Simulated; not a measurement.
# O_i (6-fold void) (0) in a 72-atom cell of SiO2 (P3_121), part 2 of 2

Aim: the structure, spin and electronic states of O_i (6-fold void) in SiO2 (P3_121) with charge 0. The model is a cell of 72 host atoms with 1 O put in.

Plane-wave PAW DFT, r2SCAN; relaxation and single points of a defect supercell.

So far: Starting point; Geometry, r2SCAN.

## 3. Single point on the relaxed structure

Level of this step: plane-wave PAW DFT, r2SCAN; single point of a neutral defect supercell on the structure relaxed with r2SCAN; PAW set soft_1.

The relaxed structure is kept and the sampling changed to a 2×2×2 shifted mesh. This run also reports how far each state near the gap is spread, and the spin density at the nuclei.

The sampling is now a 2×2×2 shifted mesh.

q0_M2.point/input.yaml

```yaml
crystal:
  checkpoint: "../q0_M2.relax.run"
  host: checkpoint
basis:
  ecutwfc: 500
  xc_grid: 2
hamiltonian:
  xc: r2scan
  pseudopotentials: { kind: paw, paw: { folder: soft_1 } }
kpoints:
  mp_grid: { grid: [2, 2, 2], shift: [0.5, 0.5, 0.5] }
magnetization:
  spin_polarized: true
  initial_magnetization: 2
  spin_locking: { lock_magnetization: hard }
scf:
  occupations: { method: fermi_dirac, width: 0.01 }
  max_iter: 60
output:
  forces: true
  eigenvalues: true
  charged_corrections:
    epsilon: [2.49, 2.49, 2.52]
    static_epsilon: [4.64, 4.64, 4.86]
    defect_position: [0.496901, 0.162989, 0.099574]
  eigenstates: { localisation: true }
  populations: true
  efg: {}
  band_densities: [{ bands: [v1, v1] }, { bands: [c1, c1] }]
  write_density: true
  write_potential: true
  volumetric_format: npy
  elf: true
checkpoint:
  read: "../q0_M2.relax.run"
  write: "../q0_M2.point.run"
  compress: false
  write_wavefunctions: false
  write_every: 100000
```

Run with:

```
> dft run input.yaml --threads 8 --pin off --max-ram 22609MiB --backend cpu --events-out ev --progress --plain --runs-dir out
```

Numbers of over 12 decimals in the logs are rounded to 6 here.

The program printed:

```text
[...]
crystal.checkpoint: the structure is that of <dir>, a `relax` run, at its step 7: its result, under r2scan at a charge of 0 e; 73 atoms read, 0 with a starting moment; crystal.structure_sha256 for this input is
[...]
Crystal: 73 atoms, lattice volume = 908.797 Å³
Basis set: ecut = 500 eV, 23025 PW (Γ), exchange–correlation on 144×144×160 points (8 copies of the dense FFT grid, shifted against one another)
Bands: 269, of which v1, the nominal top of the filled ones, is band 195 counted from 1 (194 counted from 0)
Symmetry: 1 space group operations
[...]
k-points: 4 of 8 (time reversal used)
[...]
Stability of the state it starts from, as read at its close in the collinear treatment: not read, because the mixer in use, unlike msr1, does not test its closes by its own steps (another_mixer); its run was given moments
Starting moments: Σ|m| = 2 μB on 73 of 73 sites; this step starts from the density that it was given
[...]
SCF iter   6: F=-43285.025472 eV  HF=-43285.025472 eV  |F-HF|=1.84e-8  |Δ(HF+E_count)|=   5.92e-8  Δρ=2.46e-6 (↑1.79e-6 ↓2.46e-6)  dr2=6.92e-8  dr2_τ=4.71e-10  dr2_m=1.49e-9  M=2.000 μB ∫|m|=2.130 μB  ethr=2.56e-11  ⟨swp⟩=13.5  Hψ=14307  notcnv=0
SCF 1 converged in 6 iterations: F = -43285.025472 eV  dr2 = 6.92e-8
[...]
this state was not tested for a lower state beside it, because the mixer in use, unlike msr1, does not test its closes by its own steps (another_mixer; see scf.mixing.algorithm and scf.lower_state_search)
SCF converged after 6 iterations
Magnetization: 2.0000 μB (196.0000 up, 194.0000 down)
Absolute magnetization: 2.1298 μB (∫|ρ↑−ρ↓|, with the PAW one-centre terms)
[...]
Per-site moments (μB) at R_I (Å): [(-0.00017977, 0.664067), (1.055746730463077e-6, 0.664981), (-0.000420191, 0.666578), [... 70 left out ...]
Free energy (F): -43285.025472 eV
[...]
Internal energy: -43285.025472 eV  (E = F + TS)
E sigma→0 (E₀):  -43285.025472 eV
Fermi energy:    3.961835 (↑ 5.654234, ↓ 3.961835) eV
[...]
--- Forces (eV/Å), atoms counted from 1 ---
  atom   1  Si     0.00483471    -0.00328728    -0.00051297
  atom   2  Si    -0.00505963    -0.00269226    -0.00048110
  atom   3  Si     0.00556970    -0.00852122    -0.00451352
  [... 4 atoms left out ...]
  atom   8  O      0.00887479     0.00574106     0.00270405
  [... 9 atoms left out ...]
  atom  18  O     -0.00413407     0.00612656    -0.01792885
  [... 4 atoms left out ...]
  atom  23  O     -0.00228392    -0.01293955     0.00193036
  [... 13 atoms left out ...]
  atom  37  Si    -0.00711464    -0.01354875     0.01423304
  atom  38  Si    -0.00038144    -0.00232858    -0.00994363
  [... 3 atoms left out ...]
  atom  42  O     -0.00902831     0.00448884     0.00812700
  atom  43  O      0.00948194     0.00142678    -0.00762319
  [... 5 atoms left out ...]
  atom  49  O     -0.00106918    -0.00389031     0.00915025
  [... 23 atoms left out ...]
  atom  73  O     -0.00203670     0.00037822    -0.00027467
  max |Σ_I F_I| component: 1.34e-3 eV/Å
--- PAW observables at the nuclei: V_zz in 10²¹ V/m², potentials from the cell's mean, atoms counted from 1 ---
  [... 4 lines on atoms farther from the defect left out ...]
  atom   3  Si V_zz =    +1.345434   η = 0.0531   by run symmetry: allowed
            electrostatic potential = -1354.022615 V   contact ρ = 12844.989086 e/Å³   contact ρ_s (e/Å³): all electrons -0.005288, valence -0.005112
  [... 8 lines on atoms farther from the defect left out ...]
  atom   8  O  V_zz =    +9.355744   η = 0.2266   by run symmetry: allowed
[...]
atom  18  O  V_zz =    +8.665193   η = 0.2079   by run symmetry: allowed
[...]
atom  23  O  V_zz =    +9.474062   η = 0.0462   by run symmetry: allowed
[...]
atom  37  Si V_zz =    +1.332426   η = 0.0415   by run symmetry: allowed
[...]
atom  38  Si V_zz =    -1.017930   η = 0.9627   by run symmetry: allowed
[...]
atom  42  O  V_zz =    +8.672658   η = 0.2053   by run symmetry: allowed
[...]
atom  43  O  V_zz =    +9.478966   η = 0.0465   by run symmetry: allowed
[...]
atom  49  O  V_zz =    +9.350196   η = 0.2280   by run symmetry: allowed
[...]
atom  73  O  V_zz =   -26.411612   η = 0.0184   by run symmetry: allowed
[...]
--- Band table (eV; the first three rows and the last of 8) ---
[...]
[... further k-points left out ...]
--- Löwdin populations: 73 sites ---
  site symbol       q [e]    m [muB]
     0     Si      2.2013    -0.0042
     1     Si      2.1977    -0.0000
     2     Si      2.2112    -0.0087
  [... 4 atoms left out ...]
     7      O      6.7816     0.0185
  [... 9 atoms left out ...]
    17      O      6.7483     0.1062
  [... 4 atoms left out ...]
    22      O      6.7833     0.0287
  [... 13 atoms left out ...]
    36     Si      2.2112    -0.0087
    37     Si      2.2041    -0.0064
  [... 3 atoms left out ...]
    41      O      6.7487     0.1055
    42      O      6.7834     0.0286
  [... 5 atoms left out ...]
    48      O      6.7815     0.0184
  [... 23 atoms left out ...]
    72      O      6.1066     1.7309
  spilling = 0.013420 (of n_electrons = 390.000000)
--- Band densities, each state counted as filled ---
  window                                       electrons  max residual (eV)  cut levels
  bands: [v1, v1]                    1.000000 + 1.000000             4.9e-4           0
  bands: [c1, c1]                    1.000000 + 1.000000             7.9e-5           0
```

Elapsed: 2.5 min, on 8 threads of Arm Neoverse V2, shared host; peak memory 10 GiB.

In the SCF lines HF is the Harris–Foulkes energy and dr2 the Hartree energy of the density residual, in eV; the loop may stop once dr2 is under the threshold and the program's other checks hold. Hψ counts applications of the Hamiltonian.

Under r2SCAN at a 2×2×2 shifted mesh the largest force component on this structure is 0.02 eV/Å.

From eigenstates.tsv, first k-point; energies on the run's zero. The participation number counts the atoms that a state is spread over, of 73; bands count from 0.

| spin | band | energy (eV) | occupation | participation | largest share on | share |
| --- | --- | --- | --- | --- | --- | --- |
| down | 188 | 1.982 | 1.00 | 43.7 | O22 | 0.04 |
| down | 189 | 2.012 | 1.00 | 41.4 | O71 | 0.04 |
| down | 190 | 2.030 | 1.00 | 38.5 | O24 | 0.06 |
| down | 191 | 2.057 | 1.00 | 38.1 | O36 | 0.06 |
| down | 192 | 2.090 | 1.00 | 30.8 | O54 | 0.09 |
| down | 193 | 2.867 | 1.00 | 2.5 | O73 | 0.62 |
| down | 194 | 5.060 | 0.00 | 1.7 | O73 | 0.77 |
| down | 195 | 5.077 | 0.00 | 1.6 | O73 | 0.79 |
| down | 196 | 9.615 | 0.00 | 67.2 | O34 | 0.02 |
| down | 197 | 10.305 | 0.00 | 50.0 | O45 | 0.03 |
| down | 198 | 10.372 | 0.00 | 50.7 | O71 | 0.03 |
| up | 190 | 1.980 | 1.00 | 37.3 | O72 | 0.05 |
| up | 191 | 1.988 | 1.00 | 39.8 | O73 | 0.05 |
| up | 192 | 2.029 | 1.00 | 40.0 | O41 | 0.05 |
| up | 193 | 2.047 | 1.00 | 41.0 | O73 | 0.05 |
| up | 194 | 2.115 | 1.00 | 27.8 | O73 | 0.10 |
| up | 195 | 2.133 | 1.00 | 25.8 | O73 | 0.09 |
| up | 196 | 9.602 | 0.00 | 67.5 | O34 | 0.02 |
| up | 197 | 10.295 | 0.00 | 50.9 | O44 | 0.03 |
| up | 198 | 10.354 | 0.00 | 51.6 | O71 | 0.03 |
| up | 199 | 10.514 | 0.00 | 67.2 | O26 | 0.02 |
| up | 200 | 11.028 | 0.00 | 59.8 | O5 | 0.03 |

Under r2SCAN at the first k-point of a 2×2×2 shifted mesh, the highest filled state is spin down, spread over 2 of 73 atoms, and the lowest empty one, 2.19 eV above it, is spin down, spread over 2 of 73 atoms.

Valence electrons by atom (Löwdin), nearest atoms first, with the excess over far atoms of the same element, which can also hold differences between inequivalent host sites (the log counts sites from 0):

| atom | distance from the centre (Å) | electrons | excess |
| --- | --- | --- | --- |
| O73 | 0.30 | 6.107 | -0.685 |
| O23 | 2.31 | 6.783 | -0.008 |
| O42 | 2.32 | 6.749 | -0.043 |
| O43 | 2.32 | 6.783 | -0.008 |
| O8 | 2.33 | 6.782 | -0.010 |
| Si3 | 2.36 | 2.211 | 0.012 |
| O18 | 2.53 | 6.748 | -0.043 |
| Si37 | 2.54 | 2.211 | 0.012 |

The largest moments in the atoms' spheres: O73 1.59, O18 0.09, O42 0.09, O23 0.03, O43 0.03, O8 0.02 μB.

Isotropic hyperfine couplings from the contact spin densities (Fermi contact term with core polarisation, no dipolar part), the largest:

| atom | isotope | distance from the centre (Å) | contact spin density (e/Å³) | A (MHz) |
| --- | --- | --- | --- | --- |
| O73 | 17O | 0.30 | 1.18 | -52.9 |
| O18 | 17O | 2.53 | 0.453 | -20.3 |
| O42 | 17O | 2.32 | 0.448 | -20.1 |
| O23 | 17O | 2.31 | 0.175 | -7.9 |
| O43 | 17O | 2.32 | 0.175 | -7.9 |
| Si1 | 29Si | 3.14 | -0.0301 | 2.0 |
| Si57 | 29Si | 3.07 | -0.0298 | 2.0 |
| Si47 | 29Si | 3.03 | -0.0222 | 1.5 |
| Si38 | 29Si | 2.69 | -0.0221 | 1.5 |
| O7 | 17O | 2.76 | -0.0241 | 1.1 |

Spin density in the bc plane at fractional x = 0.497, through the centre, with atoms of Si and O within 0.45 Å of it.

Ten even steps from '_' (0.0 e/Å³) to '@' (2.5 e/Å³), each cell a mean:
```
________________________________________________________
________________________________________________________
________________________________________________________
________________________________________________________
________________________________________________________
________________________________________________________
________________________________________________________
________________________________________________________
________________________________________________________
________________________________________________________
________________________________________________________
________________________________________________________
________________________________________________________
________________________________________________________
________________________________________________________
________________________________________________________
________________________________________________________
________________________________________________________
________________________________________________________
________________________________________________________
________..--::__________________________________________
______..**@@##::________________________________________
______..++##++..________________________________________
__________..____________________________________________
```
Columns run along b (9.8 Å), rows up along c (10.8 Å). Atoms in or near the plane, at fractional coordinates: Si at (0.23, 0.34), Si at (0.24, 0.83), Si at (0.74, 0.33), Si at (0.73, 0.83), O at (0.19, 0.08).

ELF in the bc plane at fractional x = 0.497, through the centre, with atoms of Si and O within 0.45 Å of it. It is the smooth field of the valence electrons, not physical close to the nuclei.

Values, 13 rows by 16 columns, each cell a mean:
```
0.01 0.05 0.10 0.13 0.56 0.82 0.74 0.18 0.01 0.13 0.20 0.19 0.68 0.83 0.73 0.17
0.01 0.08 0.21 0.18 0.48 0.63 0.46 0.09 0.02 0.15 0.28 0.19 0.43 0.54 0.34 0.06
0.03 0.19 0.33 0.20 0.32 0.42 0.24 0.04 0.02 0.14 0.28 0.19 0.38 0.50 0.32 0.05
0.03 0.22 0.30 0.18 0.65 0.82 0.72 0.17 0.02 0.17 0.25 0.17 0.65 0.82 0.72 0.17
0.01 0.01 0.02 0.06 0.39 0.57 0.37 0.04 0.00 0.01 0.02 0.04 0.34 0.51 0.32 0.03
0.01 0.01 0.00 0.02 0.10 0.16 0.08 0.01 0.01 0.00 0.00 0.01 0.08 0.12 0.05 0.01
0.01 0.04 0.07 0.13 0.62 0.80 0.64 0.12 0.01 0.03 0.06 0.11 0.57 0.77 0.59 0.10
0.02 0.23 0.36 0.22 0.62 0.78 0.63 0.15 0.02 0.16 0.29 0.21 0.65 0.80 0.69 0.16
0.01 0.08 0.19 0.18 0.24 0.31 0.13 0.02 0.02 0.09 0.19 0.18 0.25 0.32 0.14 0.02
0.02 0.14 0.27 0.18 0.59 0.78 0.66 0.15 0.04 0.27 0.40 0.20 0.58 0.74 0.56 0.11
0.01 0.06 0.24 0.25 0.33 0.67 0.57 0.10 0.01 0.06 0.09 0.11 0.60 0.79 0.61 0.10
0.01 0.32 0.73 0.67 0.44 0.07 0.05 0.01 0.01 0.01 0.00 0.02 0.11 0.17 0.08 0.01
0.01 0.21 0.64 0.62 0.29 0.28 0.22 0.02 0.01 0.01 0.01 0.06 0.35 0.49 0.29 0.03
```
Columns run along b (9.8 Å), rows up along c (10.8 Å). Atoms in or near the plane, at fractional coordinates: Si at (0.23, 0.34), Si at (0.24, 0.83), Si at (0.74, 0.33), Si at (0.73, 0.83), O at (0.19, 0.08).

Electrostatic potential energy in the bc plane at fractional x = 0.497, through the centre, with atoms of Si and O within 0.45 Å of it. With pseudopotentials it is smooth inside the atoms' cores, unlike the true potential.

Ten even steps from '0' (-31 eV) to '9' (11 eV), each cell a mean:
```
9999999887899999999998758999
9999877753699999998766547999
9998731146899999986201368999
9998403206899999984043068999
9998402216899999985021168999
9998742256899999997533568999
9999887764799999999888647999
9999999987999999999999989999
9999999999999999999999999999
9999999999999999999999999999
9999999999999999999999999999
9999999999999999999999999999
9999998864799999999998757999
9999876653799999998776536999
9998610026899999986211368999
9998405306899999984043068999
9998501016899999984021168999
9999764465799999997533568999
9999988875799999999888657999
9999999999999999999999989999
9998524899999999999999999999
9996000599999999999999999999
9997101699999999999999999999
9999767999999999999999999999
```
Columns run along b (9.8 Å; values clipped at the 3rd and 97th percentile), rows up along c (10.8 Å). Atoms in or near the plane, at fractional coordinates: Si at (0.23, 0.34), Si at (0.24, 0.83), Si at (0.74, 0.33), Si at (0.73, 0.83), O at (0.19, 0.08).

## 4. Results

```
charge                                                                 : 0
total moment                                                           : 2.00 μB, locked in the input
energy over the lowest state of this charge, uncorrected               : 0.90 eV
energy gained in the first finished relaxation of this state as set up : 3.06 eV, from the start as set up
largest displacement from the places given at the start                : 0.29 Å
neighbours of O73                                                      : O 2.26, O 2.26, O 2.46, O 2.46, Si 2.48, Si 2.48, O 2.52, O 2.53 Å
highest filled state at the first k-point                              : spin down, spread over 2 of 73 atoms
lowest empty state at the first k-point                                : 2.19 eV above it, spin down, spread over 2 of 73 atoms
largest moment in an atom's sphere                                     : 1.59 μB on O73
largest contact hyperfine coupling                                     : -53 MHz (17O, O73)
```

**Reading.** At charge 0 the cell relaxes by 3.06 eV from its start (a figure that depends in part on that start) in its first finished relaxation; after the last one (r2SCAN) atoms stand up to 0.29 Å from the places given at the start; at the first k-point the highest filled state is spread over 2 of 73 atoms and the lowest empty one lies 2.19 eV above it. Another run of this charge, with another spin or start, lies 0.90 eV lower under r2SCAN at a 2×2×2 shifted mesh, so this is not the ground state. The energy fell by 3.065 eV from the randomly displaced start; against the sites as typed, O73 ends farthest off, by 0.29 Å, once the mean shift is taken out. What this leaves open: r2SCAN makes the gap too small and tends to spread out bound carriers.

[Logs are printed without paths, hosts, clocks, repeated set-up lines and the standing remarks that a program may print on its own settings, such as how far it seeks lower states.]

[Hosts, paths, dates, database ids (printed as entryN), source tags and the programs' standing remarks are cut or masked in the printed files.]

[A defect's name tells the site on which it was built; relaxed atoms can leave that site.]

[For some hosts the program warned that the k-mesh of the response run may be too coarse for force constants and the static dielectric constant; such warnings are not shown here.]
